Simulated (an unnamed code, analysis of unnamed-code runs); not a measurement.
# Mg_i (4-fold void) in MgB2C2 (Pnnm), charge −1, part 2 of 2

Aim: the structure, spin and electronic states of Mg_i (4-fold void) in MgB2C2 (Pnnm) with charge −1. The model is a cell of 60 host atoms with 1 Mg put in.

unnamed code; plane-wave PAW DFT, PBEsol; relaxation and single points of a defect supercell at fixed charge in a uniform background.

So far. Step 3 (Single point): Under PBEsol at the zone centre alone, the highest filled state is spin down, spread over 35 of 61 atoms, and the lowest empty one, 0.15 eV above it, is spin down, spread over 32 of 61 atoms.

**3. Single point (continued)**

Valence density in the ab plane at fractional z = 0.196, through the centre, with atoms of Mg and B and C within 0.45 Å of it. It is the smooth field of the valence electrons, not physical close to the nuclei.

Ten steps, logarithmic in the rise over the least value, from '_' (0 e/Å³) to '@' (15 e/Å³), each cell a mean:
```
..__....::::::::....::##%%**....::------::......
....____..............::--::....::--------::::..
::....____..................____..::------------
--::......--::....::::--::..______..::::--======
++==::::==####--..::======::..______....::--==++
++==--::==@@@@##::::==++++==::..________..::==++
====--::::##@@##--::--==++++==::..________..::==
------::..::++==::..::--==++==--::::..______..::
::::::..........__....::----====----::..______..
................____....::::----------::..__....
**--......::::......__......::::--------::..::**
@@##--..::::----::..............::----::::..--%%
@@%%==..::--------::......______....::::....::##
****--....::--------::::....________..........::
......____..::----==----::::..__________........
::..________..::----======--::__________..::::::
--::..________....--==++++==--..________..--====
==--::..__________..--==++++==::________..--==++
++==--::..________..::--======::..______..::==++
++====--::..________..::------::..________..--==
--====----::....______....::::....________..::--
::----------::......--==--........__________....
....::--------::....**%%##--............______..
......::------::....**@@@@**....::::::::....____
```
Columns run along a (8.5 Å), rows up along b (8.5 Å). Atoms in or near the plane, at fractional coordinates: Mg at (0.01, 0.49), Mg at (0.49, 0.01), B at (0.32, 0.42), B at (0.80, 0.91), B at (0.18, 0.08), B at (0.70, 0.59), C at (0.99, 0.22), C at (0.51, 0.73), C at (0.51, 0.28), C at (0.99, 0.77), Mg at (0.25, 0.75).

**4. A twin run**

The first relaxation is repeated from another random start, with a change in its input.

Contents of qm1_M1.try0/input.yaml:

```yaml
crystal:
  lattice:
    - [4.61713647, 7.17054466, 0.0]
    - [-4.61713647, 7.17054466, 0.0]
    - [0.0, 0.0, 8.29776874]
  atoms:
    - { symbol: Mg, position: [0.0, 0.5, 0.16666667] }
    - { symbol: Mg, position: [0.5, 0.0, 0.16666667] }
[... 2 atom lines left out ...]
    - { symbol: B, position: [0.30686821, 0.42273103, 0.16666667] }
[... 3 atom lines left out ...]
    - { symbol: B, position: [0.42273103, 0.80686821, 0.0] }
[... 1 atom line left out ...]
    - { symbol: B, position: [0.07726897, 0.69313179, 0.0] }
[... 2 atom lines left out ...]
    - { symbol: C, position: [0.502565, 0.71825059, 0.16666667] }
[... 1 atom line left out ...]
    - { symbol: C, position: [0.997435, 0.78174941, 0.16666667] }
[... 6 atom lines left out ...]
    - { symbol: Mg, position: [0.0, 0.0, 0.33333333] }
    - { symbol: Mg, position: [0.5, 0.5, 0.33333333] }
[... 4 atom lines left out ...]
    - { symbol: B, position: [0.42273103, 0.80686821, 0.33333333] }
[... 1 atom line left out ...]
    - { symbol: B, position: [0.07726897, 0.69313179, 0.33333333] }
[... 5 atom lines left out ...]
    - { symbol: C, position: [0.21825059, 0.502565, 0.33333333] }
[... 1 atom line left out ...]
    - { symbol: C, position: [0.28174941, 0.997435, 0.33333333] }
[... 21 atom lines left out ...]
    - { symbol: Mg, position: [0.25, 0.75, 0.196341] }
  host:
    repeats: [1, 1, 3]
    atoms:
      - { symbol: Mg, position: [0.0, 0.5, 0.5] }
      - { symbol: Mg, position: [0.5, 0.0, 0.5] }
      # ... 18 more atoms of the perfect host
total_charge: -1
basis:
  ecutwfc: 420
  xc_grid: 2
hamiltonian:
  xc: pbesol
  pseudopotentials: { kind: paw, paw: { folder: soft_1 }, xc_functional: pbe }
kpoints:
  mp_grid: { grid: [1, 1, 1] }
magnetization:
  spin_polarized: true
  initial_magnetization: 1
  spin_locking: { lock_magnetization: hard }
scf:
  occupations: { method: fermi_dirac, width: 0.01 }
  max_iter: 60
output:
  forces: true
  charged_corrections:
    epsilon: [10.49, 6.47, 9.36]
    static_epsilon: [15.97, 10.3, 13.23]
    defect_position: [0.25, 0.75, 0.196341]
relax:
  f_tol: 0.05
  max_steps: 40
  random_displacement: { amplitude: 0.05, seed: 8579 }
```

Command:

```
$ dft run input.yaml --threads 4 --pin off --max-ram 7536MiB --backend cpu --events-out ev --progress --plain --runs-dir out
```

The job ended after 37 s (4 threads of Arm Neoverse V1, shared host; peak memory 0.94 GiB; 2.4 min of CPU time).

What was changed: loose forces. The energy moves by 0.5 meV alone, so this change doesn't matter here.

**5. Results**

| Quantity | Value |
| --- | --- |
| charge | −1 |
| total moment | 1.00 μB, locked in the input |
| energy gained in the first finished relaxation of this state as set up | 3.06 eV, from the start as set up |
| largest displacement from the places given at the start | 0.28 Å |
| neighbours of Mg61 | C 2.12, C 2.12, B 2.27, B 2.27, B 2.27, B 2.27 Å |
| highest filled state at the first k-point | spin down, spread over 35 of 61 atoms |
| lowest empty state at the first k-point | 0.15 eV above it, spin down, spread over 32 of 61 atoms |

**Reading.** At charge −1 the cell relaxes by 3.06 eV from its start (a figure that depends in part on that start) in its first finished relaxation; after the last one (PBEsol) atoms stand up to 0.28 Å from the places given at the start; at the first k-point the highest filled state is spread over 35 of 61 atoms and the lowest empty one lies 0.15 eV above it. The energy fell by 3.056 eV from the randomly displaced start; against the sites as typed, Mg24 ends farthest off, by 0.28 Å, once the mean shift is taken out. Atoms in the farther half of the cell moved by 0.10 Å (median): the host may distort by itself, the coarse k-points may move its atoms, or the cell is too small for the defect's strain, so these moves and energies may not be those of an isolated defect. Under PBEsol the spin or a carrier reads as spread out; as far as it is, those hyperfine couplings shrink as the cell grows and aren't those of a centre alone. What this leaves open: sampling at the zone centre alone can move energies of charged and open-shell states by tenths of an eV or more in cells of this size; the images are only 8.3 Å apart; PBEsol makes the gap too small and tends to spread out bound carriers.

[Logs are printed without paths, hosts, clocks, repeated set-up lines and the standing remarks that a program may print on its own settings, such as how far it seeks lower states.]

[Hosts, paths, dates, database ids (printed as entryN), source tags and the programs' standing remarks are cut or masked in the printed files.]

[A defect's name tells the site on which it was built; relaxed atoms can leave that site.]

[For some hosts the program warned that the k-mesh of the response run may be too coarse for force constants and the static dielectric constant; such warnings are not shown here.]
